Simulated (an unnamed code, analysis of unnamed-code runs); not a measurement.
# V_O in YPO4 (I4_1/amd), charge +1, part 2 of 2

One charge state (+1) of a vacancy in YPO4 (I4_1/amd), run in a cell of 96 host atoms with 1 O taken out.

unnamed code; plane-wave PAW DFT, LDA; relaxation and single points of a defect supercell at fixed charge in a uniform background.

So far: The starting structure; Relaxing the atoms, LDA.

### Step 3. Single point on the relaxed structure

Level of this step: plane-wave PAW DFT, LDA; single point of a charged defect supercell on the structure relaxed with LDA (unnamed code).

This run also reports how far each state near the gap is spread, and the spin density at the nuclei.

qp1_M1.point/input.yaml

```yaml
crystal:
  checkpoint: "../qp1_M1.relax_smeared.run"
  host: checkpoint
total_charge: 1
basis:
  ecutwfc: 420
  xc_grid: 2
hamiltonian:
  xc: lda
kpoints:
  mp_grid: { grid: [1, 1, 1] }
magnetization:
  spin_polarized: true
  initial_magnetization: 1
  spin_locking: { lock_magnetization: hard }
scf:
  occupations: { method: fermi_dirac, width: 0.01 }
  max_iter: 100
output:
  forces: true
  eigenvalues: true
  charged_corrections:
    epsilon: [3.21, 3.21, 3.63]
    static_epsilon: [8.66, 8.66, 9.87]
    defect_position: [0.54446, 0.382574, 0.338114]
  eigenstates: { localisation: true }
  populations: true
  efg: {}
  band_densities: [{ bands: [v1, v1] }, { bands: [c1, c1] }]
  write_density: true
  write_potential: true
  volumetric_format: npy
  elf: true
checkpoint:
  write: "../qp1_M1.point.run"
  compress: false
  write_wavefunctions: false
  write_every: 100000
```

On the command line:

```
$ dft run input.yaml --threads 4 --pin off --max-ram 7536MiB --backend cpu --events-out ev --progress --plain --runs-dir out
```

Numbers of over 12 decimals in the logs are rounded to 6 here.

The log of the run:

```text
[...]
Warning: at least one further symmetry operation maps every atom of the structure, as the run holds it, onto an atom to within 2.33e-5 (fractional), and is not used: no operation is sought that the atoms, as the run holds them, miss by more than 2.00e-5, [...]
crystal.checkpoint: the structure is that of <dir>, a `relax` run, at its step 6: its result, under lda at a charge of 1 e; 95 atoms read, 0 with a starting moment; no density is read with it (checkpoint.read); crystal.structure_sha256 for this input is
Y: output.efg is read without spin–orbit coupling, which moves field gradients at and beside such atoms by some per cent and up to a factor of two; PAW files take it under magnetization.noncollinear and magnetization.spin_orbit
[...]
Crystal: 95 atoms, lattice volume = 1106.502 Å³
Basis set: ecut = 420 eV, 21583 PW (Γ), exchange–correlation on 160×160×160 points (8 copies of the dense FFT grid, shifted against one another)
Bands: 412, of which v1, the nominal top of the filled ones, is band 317 counted from 1 (316 counted from 0)
Symmetry: 1 space group operations
[...]
k-points: 1
[...]
Starting moments: Σ|m| = 1 μB on 95 of 95 sites
[...]
SCF iter   1: F=—  HF=-106714.805308 eV  |F-HF|=—  |Δ(HF+E_count)|=         —  Δρ=4.52e-2 (↑4.44e-2 ↓4.52e-2)  dr2=1.25e2  dr2_m=1.55e-1  M=1.000 μB ∫|m|=1.055 μB  β_m=0.30  ethr=3.10e-3  ⟨swp⟩=7.0  Hψ=3418  notcnv=0  defer=22
[...]
SCF iter  11: F=-106672.793796 eV  HF=-106672.793796 eV  |F-HF|=4.57e-8  |Δ(HF+E_count)|=   2.85e-8  Δρ=1.54e-6 (↑1.52e-6 ↓1.54e-6)  dr2=8.76e-8  dr2_m=1.03e-10  M=1.000 μB ∫|m|=1.032 μB  ethr=1.58e-11  ⟨swp⟩=27.5  Hψ=10120  notcnv=0
SCF 1 converged in 11 iterations: F = -106672.793796 eV  dr2 = 8.76e-8
[...]
SCF converged after 11 iterations
[...]
Magnetization: 1.0000 μB (317.0000 up, 316.0000 down)
Absolute magnetization: 1.0363 μB (∫|ρ↑−ρ↓|, with the PAW one-centre terms)
[...]
Per-site moments (μB) at R_I (Å): [(0.000135465, 0.932897), (0.00443718, 0.914488), (1.8285026875147112e-5, 0.633756), [... 92 left out ...]
Free energy (F): -106672.793796 eV
[...]
Internal energy: -106672.793796 eV  (E = F + TS)
E sigma→0 (E₀):  -106672.793796 eV
Fermi energy:    8.095681 (↑ 9.873765, ↓ 7.677916) eV
[...]
--- Forces (eV/Å), atoms counted from 1 ---
  atom   1  Y     -0.00056880    -0.00027703     0.00008383
  atom   2  Y     -0.00199682     0.00018370     0.00177821
  [... 6 atoms left out ...]
  atom   9  O      0.00208928    -0.00002850     0.00167035
  [... 41 atoms left out ...]
  atom  51  P     -0.00281381     0.00031378     0.00303414
  [... 1 atom left out ...]
  atom  53  O      0.00016330    -0.00193157    -0.00047334
  atom  54  O     -0.00149867    -0.00016518    -0.00302391
  [... 2 atoms left out ...]
  atom  57  O      0.00098789    -0.00054032    -0.00128033
  atom  58  O      0.00094457     0.00043887    -0.00147769
  [... 17 atoms left out ...]
  atom  76  O      0.00083339     0.00043181    -0.00095989
  [... 7 atoms left out ...]
  atom  84  Y     -0.00043899    -0.00007355    -0.00089904
  [... 6 atoms left out ...]
  atom  91  O      0.00060847    -0.00047645    -0.00114921
  [... 4 atoms left out ...]
  max |Σ_I F_I| component: 1.25e-4 eV/Å
--- PAW observables at the nuclei: V_zz in 10²¹ V/m², potentials from the cell's mean, atoms counted from 1 ---
  [... 2 lines on atoms farther from the defect left out ...]
  atom   2  Y  V_zz =    +6.929932   η = 0.1725   by run symmetry: allowed
            electrostatic potential = -5714.975427 V   contact ρ = 441923.968872 e/Å³   contact ρ_s (e/Å³): all electrons -0.033298, valence -0.030643
  [... 12 lines on atoms farther from the defect left out ...]
  atom   9  O  V_zz =    +8.867712   η = 0.2728   by run symmetry: allowed
[...]
atom  51  P  V_zz =    +0.943129   η = 0.7721   by run symmetry: allowed
[...]
atom  53  O  V_zz =    +8.277420   η = 0.2636   by run symmetry: allowed
[...]
atom  54  O  V_zz =    +8.288775   η = 0.5825   by run symmetry: allowed
[...]
atom  57  O  V_zz =    +8.296235   η = 0.2954   by run symmetry: allowed
[...]
atom  58  O  V_zz =    +8.296107   η = 0.2953   by run symmetry: allowed
[...]
atom  76  O  V_zz =    +8.001627   η = 0.0436   by run symmetry: allowed
[...]
atom  84  Y  V_zz =   +12.080913   η = 0.3653   by run symmetry: allowed
[...]
atom  91  O  V_zz =    +8.001698   η = 0.0436   by run symmetry: allowed
[...]
F Makov-Payne    = n/a  (the rows are of the electrons' constant alone; dft place-levels tells what screens the charge)
[...]
--- Band table (eV) ---
[...]
--- Löwdin populations: 95 sites ---
  site symbol       q [e]    m [muB]
     0      Y      9.8486     0.0005
     1      Y      9.8748     0.0438
  [... 6 atoms left out ...]
     8      O      6.7139     0.0011
  [... 41 atoms left out ...]
    50      P      3.2684     0.4464
  [... 1 atom left out ...]
    52      O      6.7165     0.0048
    53      O      6.6598     0.1130
  [... 2 atoms left out ...]
    56      O      6.6634     0.1046
    57      O      6.6633     0.1046
  [... 17 atoms left out ...]
    75      O      6.7098     0.0052
  [... 7 atoms left out ...]
    83      Y      9.8457     0.0499
  [... 6 atoms left out ...]
    90      O      6.7098     0.0052
  [... 4 atoms left out ...]
  spilling = 0.011071 (of n_electrons = 633.000000)
--- Band densities, each state counted as filled ---
  window                                       electrons  max residual (eV)  cut levels
  bands: [v1, v1]                    1.000000 + 1.000000             8.9e-5           0
  bands: [c1, c1]                    1.000000 + 1.000000             4.3e-4           0
```

Run time: 79 s. Hardware: 4 threads of Intel Xeon Platinum 8259CL at 2.50GHz (Skylake/Cascade Lake), shared host; peak memory 2.7 GiB; 4.8 min of CPU time.

In the SCF lines HF is the Harris–Foulkes energy and dr2 the Hartree energy of the density residual, in eV; the loop may stop once dr2 is under the threshold and the program's other checks hold. Hψ counts applications of the Hamiltonian.

States next to the filling edge at the first k-point, on the run's own zero (eigenstates.tsv). The participation number counts the atoms that a state is spread over, of 95; bands count from 0.

```csv
spin,band,energy (eV),occupation,participation,largest share on,share
down,310,6.580,1.00,38.9,O32,0.06
down,311,6.595,1.00,43.5,O22,0.04
down,312,6.619,1.00,33.1,O48,0.04
down,313,6.671,1.00,35.2,O5,0.05
down,314,6.707,1.00,35.7,O43,0.04
down,315,6.768,1.00,55.1,O29,0.03
down,316,8.588,0.00,4.2,P51,0.44
down,317,12.425,0.00,7.5,Y84,0.24
down,318,12.742,0.00,6.3,Y84,0.38
down,319,12.818,0.00,13.2,Y2,0.22
down,320,12.898,0.00,17.4,Y37,0.12
up,311,6.589,1.00,47.6,O22,0.04
up,312,6.617,1.00,33.0,O48,0.04
up,313,6.669,1.00,35.3,O5,0.05
up,314,6.707,1.00,35.7,O43,0.04
up,315,6.766,1.00,54.7,O29,0.03
up,316,7.604,1.00,4.4,P51,0.42
up,317,12.144,0.00,7.1,Y84,0.25
up,318,12.679,0.00,7.3,Y84,0.34
up,319,12.808,0.00,16.7,Y2,0.19
up,320,12.879,0.00,18.2,Y37,0.12
up,321,12.916,0.00,16.9,Y49,0.19
```

Under LDA at the zone centre alone, the highest filled state is spin up, spread over 4 of 95 atoms, and the lowest empty one, 0.98 eV above it, is spin down, spread over 4 of 95 atoms.

Valence electrons by atom (Löwdin), nearest atoms first, with the excess over far atoms of the same element, which can also hold differences between inequivalent host sites (the log counts sites from 0):

```csv
atom,distance from the centre (Å),electrons,excess
P51,1.60,3.268,0.425
O54,2.34,6.660,-0.047
Y84,2.39,9.846,-0.001
Y2,2.45,9.875,0.028
O57,2.59,6.663,-0.043
O58,2.59,6.663,-0.043
O9,2.67,6.714,0.008
O91,2.83,6.710,0.003
```

The largest moments in the atoms' spheres: O54 0.09, O57 0.08, O58 0.08, P51 0.08, Y49 0.00, O76 0.00 μB.

Contact couplings A = (2/3) μ0 ge μB gN μN ρs / (2S h), for each element's most abundant magnetic isotope:

```csv
atom,isotope,distance from the centre (Å),contact spin density (e/Å³),A (MHz)
P51,31P,1.60,5.17,1386.6
O54,17O,2.34,0.437,-39.2
O57,17O,2.59,0.365,-32.8
O58,17O,2.59,0.365,-32.8
Y49,89Y,4.66,0.266,-8.7
Y84,89Y,2.39,0.164,-5.3
P86,31P,5.72,0.0192,5.2
P16,31P,4.11,0.0143,3.8
O90,17O,4.44,0.0313,-2.8
Y73,89Y,4.16,0.0859,-2.8
```

Spin density in the bc plane at fractional x = 0.544, through the centre, with atoms of Y and O within 0.45 Å of it.

Values in e/Å³, 13 rows by 16 columns, each cell a mean:
```
0.00 0.00 0.00 0.00 0.00 0.00 0.00 0.00 0.00 0.00 0.00 0.00 0.00 0.00 0.00 0.00
0.00 0.00 0.00 0.00 0.00 0.00 0.00 0.00 0.00 0.00 0.00 0.00 0.00 0.00 0.00 0.00
0.00 0.00 0.00 0.00 0.00 0.00 0.00 0.00 0.00 0.00 0.00 0.00 0.00 0.00 0.00 0.00
0.00 0.00 0.00 0.00 0.00 0.00 0.00 0.00 0.00 0.00 0.00 0.00 0.00 0.00 0.00 0.00
0.00 0.00 0.00 0.00 0.00 0.00 0.00 0.00 0.00 0.00 0.00 0.00 0.00 0.00 0.00 0.00
0.00 0.00 0.00 0.00 0.00 0.00 0.00 0.00 0.00 0.00 0.00 0.00 0.00 0.00 0.00 0.00
0.00 0.00 0.00 0.00 0.00 0.00 0.00 0.00 0.00 0.00 0.00 0.00 0.00 0.00 0.00 0.00
0.00 0.00 0.00 0.00 0.00 0.01 0.02 0.01 0.00 0.00 0.00 0.00 0.00 0.00 0.00 0.00
0.00 0.00 0.00 0.00 0.01 0.06 0.07 0.02 0.00 0.00 0.00 0.00 0.00 0.00 0.00 0.00
0.00 0.00 0.00 0.01 0.02 0.15 0.11 0.01 0.00 0.00 0.00 0.00 0.00 0.00 0.00 0.00
0.00 0.00 0.02 0.16 0.05 0.02 0.01 0.01 0.00 0.00 0.00 0.00 0.00 0.00 0.00 0.00
0.00 0.00 0.04 0.04 0.00 0.00 0.00 0.00 0.00 0.00 0.00 0.00 0.00 0.00 0.00 0.00
0.00 0.00 0.00 0.00 0.00 0.00 0.00 0.00 0.00 0.00 0.00 0.00 0.00 0.00 0.00 0.00
```
Columns run along b (11.3 Å), rows up along c (11.3 Å). Atoms in or near the plane, at fractional coordinates: Y at (0.00, 0.00), O at (0.18, 0.41), O at (0.21, 0.17), Y at (0.00, 0.50), O at (0.17, 0.91), O at (0.38, 0.84), O at (0.21, 0.66), Y at (0.50, 0.00), O at (0.66, 0.41), O at (0.88, 0.34), O at (0.71, 0.16), Y at (0.51, 0.51), O at (0.67, 0.91), O at (0.88, 0.84) and more.

Valence density in the bc plane at fractional x = 0.544, through the centre, with atoms of Y and O within 0.45 Å of it. It is the smooth field of the valence electrons, not physical close to the nuclei.

Values in e/Å³, 13 rows by 16 columns, each cell a mean:
```
1.2 0.6 1.6 0.7 0.1 0.1 0.2 0.7 1.3 0.6 1.4 0.7 0.1 0.1 0.2 0.8
0.1 0.9 3.2 0.8 0.1 1.3 3.6 0.8 0.1 0.9 3.2 0.9 0.1 1.3 3.7 0.8
0.0 0.2 0.3 0.1 0.3 2.1 3.2 0.4 0.1 0.2 0.3 0.2 0.3 2.1 3.1 0.4
0.0 0.0 0.4 2.0 1.1 0.6 0.4 0.2 0.0 0.0 0.4 2.1 1.1 0.6 0.4 0.2
0.2 0.2 1.7 5.0 1.2 0.4 1.0 0.6 0.2 0.2 1.6 5.0 1.2 0.4 0.9 0.6
1.9 1.2 0.4 0.4 0.1 0.2 0.4 0.6 2.1 1.5 0.4 0.3 0.1 0.1 0.4 0.6
2.6 1.0 0.3 0.2 0.1 0.0 0.1 0.8 2.3 1.1 0.3 0.2 0.0 0.0 0.1 1.1
0.3 0.6 3.3 1.4 0.1 0.0 0.0 0.1 0.2 1.1 3.3 0.8 0.1 0.3 1.0 0.5
0.1 0.4 1.3 0.4 0.1 0.1 0.1 0.0 0.1 0.8 1.5 0.3 0.2 2.5 5.1 0.8
0.0 0.0 0.1 0.4 0.5 0.4 0.3 0.1 0.0 0.1 0.1 0.4 0.5 1.1 0.9 0.1
0.1 0.1 1.2 5.1 1.8 0.5 0.6 0.4 0.1 0.1 1.2 4.9 1.7 0.5 0.6 0.4
0.6 0.4 0.9 1.7 0.4 0.3 0.9 0.6 0.5 0.5 1.1 2.1 0.4 0.3 0.9 0.6
3.0 1.3 0.2 0.1 0.0 0.1 0.2 1.0 3.0 1.5 0.2 0.1 0.0 0.1 0.2 1.1
```
Columns run along b (11.3 Å), rows up along c (11.3 Å). Atoms in or near the plane, at fractional coordinates: Y at (0.00, 0.00), O at (0.18, 0.41), O at (0.21, 0.17), Y at (0.00, 0.50), O at (0.17, 0.91), O at (0.38, 0.84), O at (0.21, 0.66), Y at (0.50, 0.00), O at (0.66, 0.41), O at (0.88, 0.34), O at (0.71, 0.16), Y at (0.51, 0.51), O at (0.67, 0.91), O at (0.88, 0.84) and more.

ELF in the bc plane at fractional x = 0.544, through the centre, with atoms of Y and O within 0.45 Å of it. It is the smooth field of the valence electrons, not physical close to the nuclei.

Ten even steps from '_' (0.01) to '@' (0.96), each cell a mean:
```
%%##==::++####**::__________--##%%%%++::==####++::__________==##
--::::##%%%%%%##--__..--++==::::--::::**%%%%%%##--__..--++==::::
__..**%%##%%%%**....++%%%%%%##--__..**%%%%%%%%**....++%%%%%%##--
__..**%%%%%%++..__--####==**%%++__..**%%%%%%**..__--####==**%%++
____--++==::______--####**##**::____--++++--..____--####**##**::
__________..::--::::++####==..____________..::--::::==####==..__
..______--**%%####++------::::::..______--**%%####++------::::::
::____::##%%++++####----++**##**::____..**%%++==####----++**##**
..____..##%%****##==::++##%%%%++........**%%**####==::++##%%%%**
--**++::--##%%##==....++##%%++::==##**----##%%##==....++##%%++::
%%%%%%++..::::..____..--++--..++%%%%%%**....::..____..--==--::**
%%%%%%++__......____________--%%%%%%%%++......______________==%%
%%%%++::==####**--__________==##%%##==::==****==..__________--##
::::::**%%%%%%%%++..________..::::..--##%%%%%%**::__..==++==::::
__..++%%%%##%%##--____::--..______--##%%##%%%%++__..++%%%%%%##==
__..++%%%%%%**--____--##%%##--__..==##%%%%%%++..__--####==**%%++
____::++++--..____::##@@@@@@==____::==**++--______--####**##**::
__________..--======##@@@@##--____________..::--::::++##**==..__
..______--##%%####**++****==--::________--**%%####++------::::::
::____..##%%++==####====++****++::____::##%%**++####----++**##**
..____..**%%######==::++##%%%%**..____..**%%****##==::++##%%%%**
--++++::::**##**--..::++%%%%**::--++++::--##%%##==....++##%%++::
%%%%%%++__......____..--++--..++%%%%%%++....::..____..--==--::**
%%%%%%==__......____________==%%%%%%%%++......______________++%%
```
Columns run along b (11.3 Å), rows up along c (11.3 Å). Atoms in or near the plane, at fractional coordinates: Y at (0.00, 0.00), O at (0.18, 0.41), O at (0.21, 0.17), Y at (0.00, 0.50), O at (0.17, 0.91), O at (0.38, 0.84), O at (0.21, 0.66), Y at (0.50, 0.00), O at (0.66, 0.41), O at (0.88, 0.34), O at (0.71, 0.16), Y at (0.51, 0.51), O at (0.67, 0.91), O at (0.88, 0.84) and more.

From the caveats of place-levels on the LDA run of this state at the zone centre alone, each cut to its opening words:

- charge +1 (1 μB): its only k-point is the zone centre, where a defect's energies can be off by tenths of an eV or more
- charge +1 (1 μB): its displacements don't fall off away from the defect: farther atoms stand 0.017 Å off the host's places
- charge +1 (1 μB): flagged: stability check not made

### Step 4. Results

```yaml
charge: +1
total_moment: 1.00 μB, locked in the input
energy_gained_in_the_first_finished_relaxation_of_this_state_as_set_up: 1.41 eV, from the randomly displaced start
largest_displacement_from_the_ideal_sites: 0.12 Å
atoms_nearest_to_the_centre: P 1.60, O 2.34, Y 2.39, Y 2.45, O 2.59, O 2.59 Å
correction_by_place_levels_image_charge_and_alignment_lda: 0.11 eV
highest_filled_state_at_the_first_k_point: spin up, spread over 4 of 95 atoms
lowest_empty_state_at_the_first_k_point: 0.98 eV above it, spin down, spread over 4 of 95 atoms
largest_contact_hyperfine_coupling: 1387 MHz (31P, P51)
```

At charge +1 the cell relaxes by 1.41 eV from its start (a figure that depends in part on that start) in its first finished relaxation; after the last one (LDA) atoms stand up to 0.12 Å from the ideal sites; at the first k-point the highest filled state is spread over 4 of 95 atoms and the lowest empty one lies 0.98 eV above it. place-levels (LDA) holds charge +1 at 1 μB, and puts (+1/0) at 1.27 eV above the valence top, with a gap of 6.00 eV. The energy fell by 1.411 eV from the randomly displaced start; against the sites as typed, Y84 ends farthest off, by 0.12 Å, once the mean shift is taken out. Against a neutral run at the same places, place-levels reads the difference in charge as narrow (0.89 Å where it is widest against the cell, wide from 1.67 Å); the carrier so read can be that of either run. Limits: sampling at the zone centre alone can move energies of charged and open-shell states by tenths of an eV or more in cells of this size; LDA makes the gap too small and tends to spread out bound carriers.

[Logs are printed without paths, hosts, clocks, repeated set-up lines and the standing remarks that a program may print on its own settings, such as how far it seeks lower states.]

[Hosts, paths, dates, database ids (printed as entryN), source tags and the programs' standing remarks are cut or masked in the printed files.]

[A defect's name tells the site on which it was built; relaxed atoms can leave that site.]

[For some hosts the program warned that the k-mesh of the response run may be too coarse for force constants and the static dielectric constant; such warnings are not shown here.]
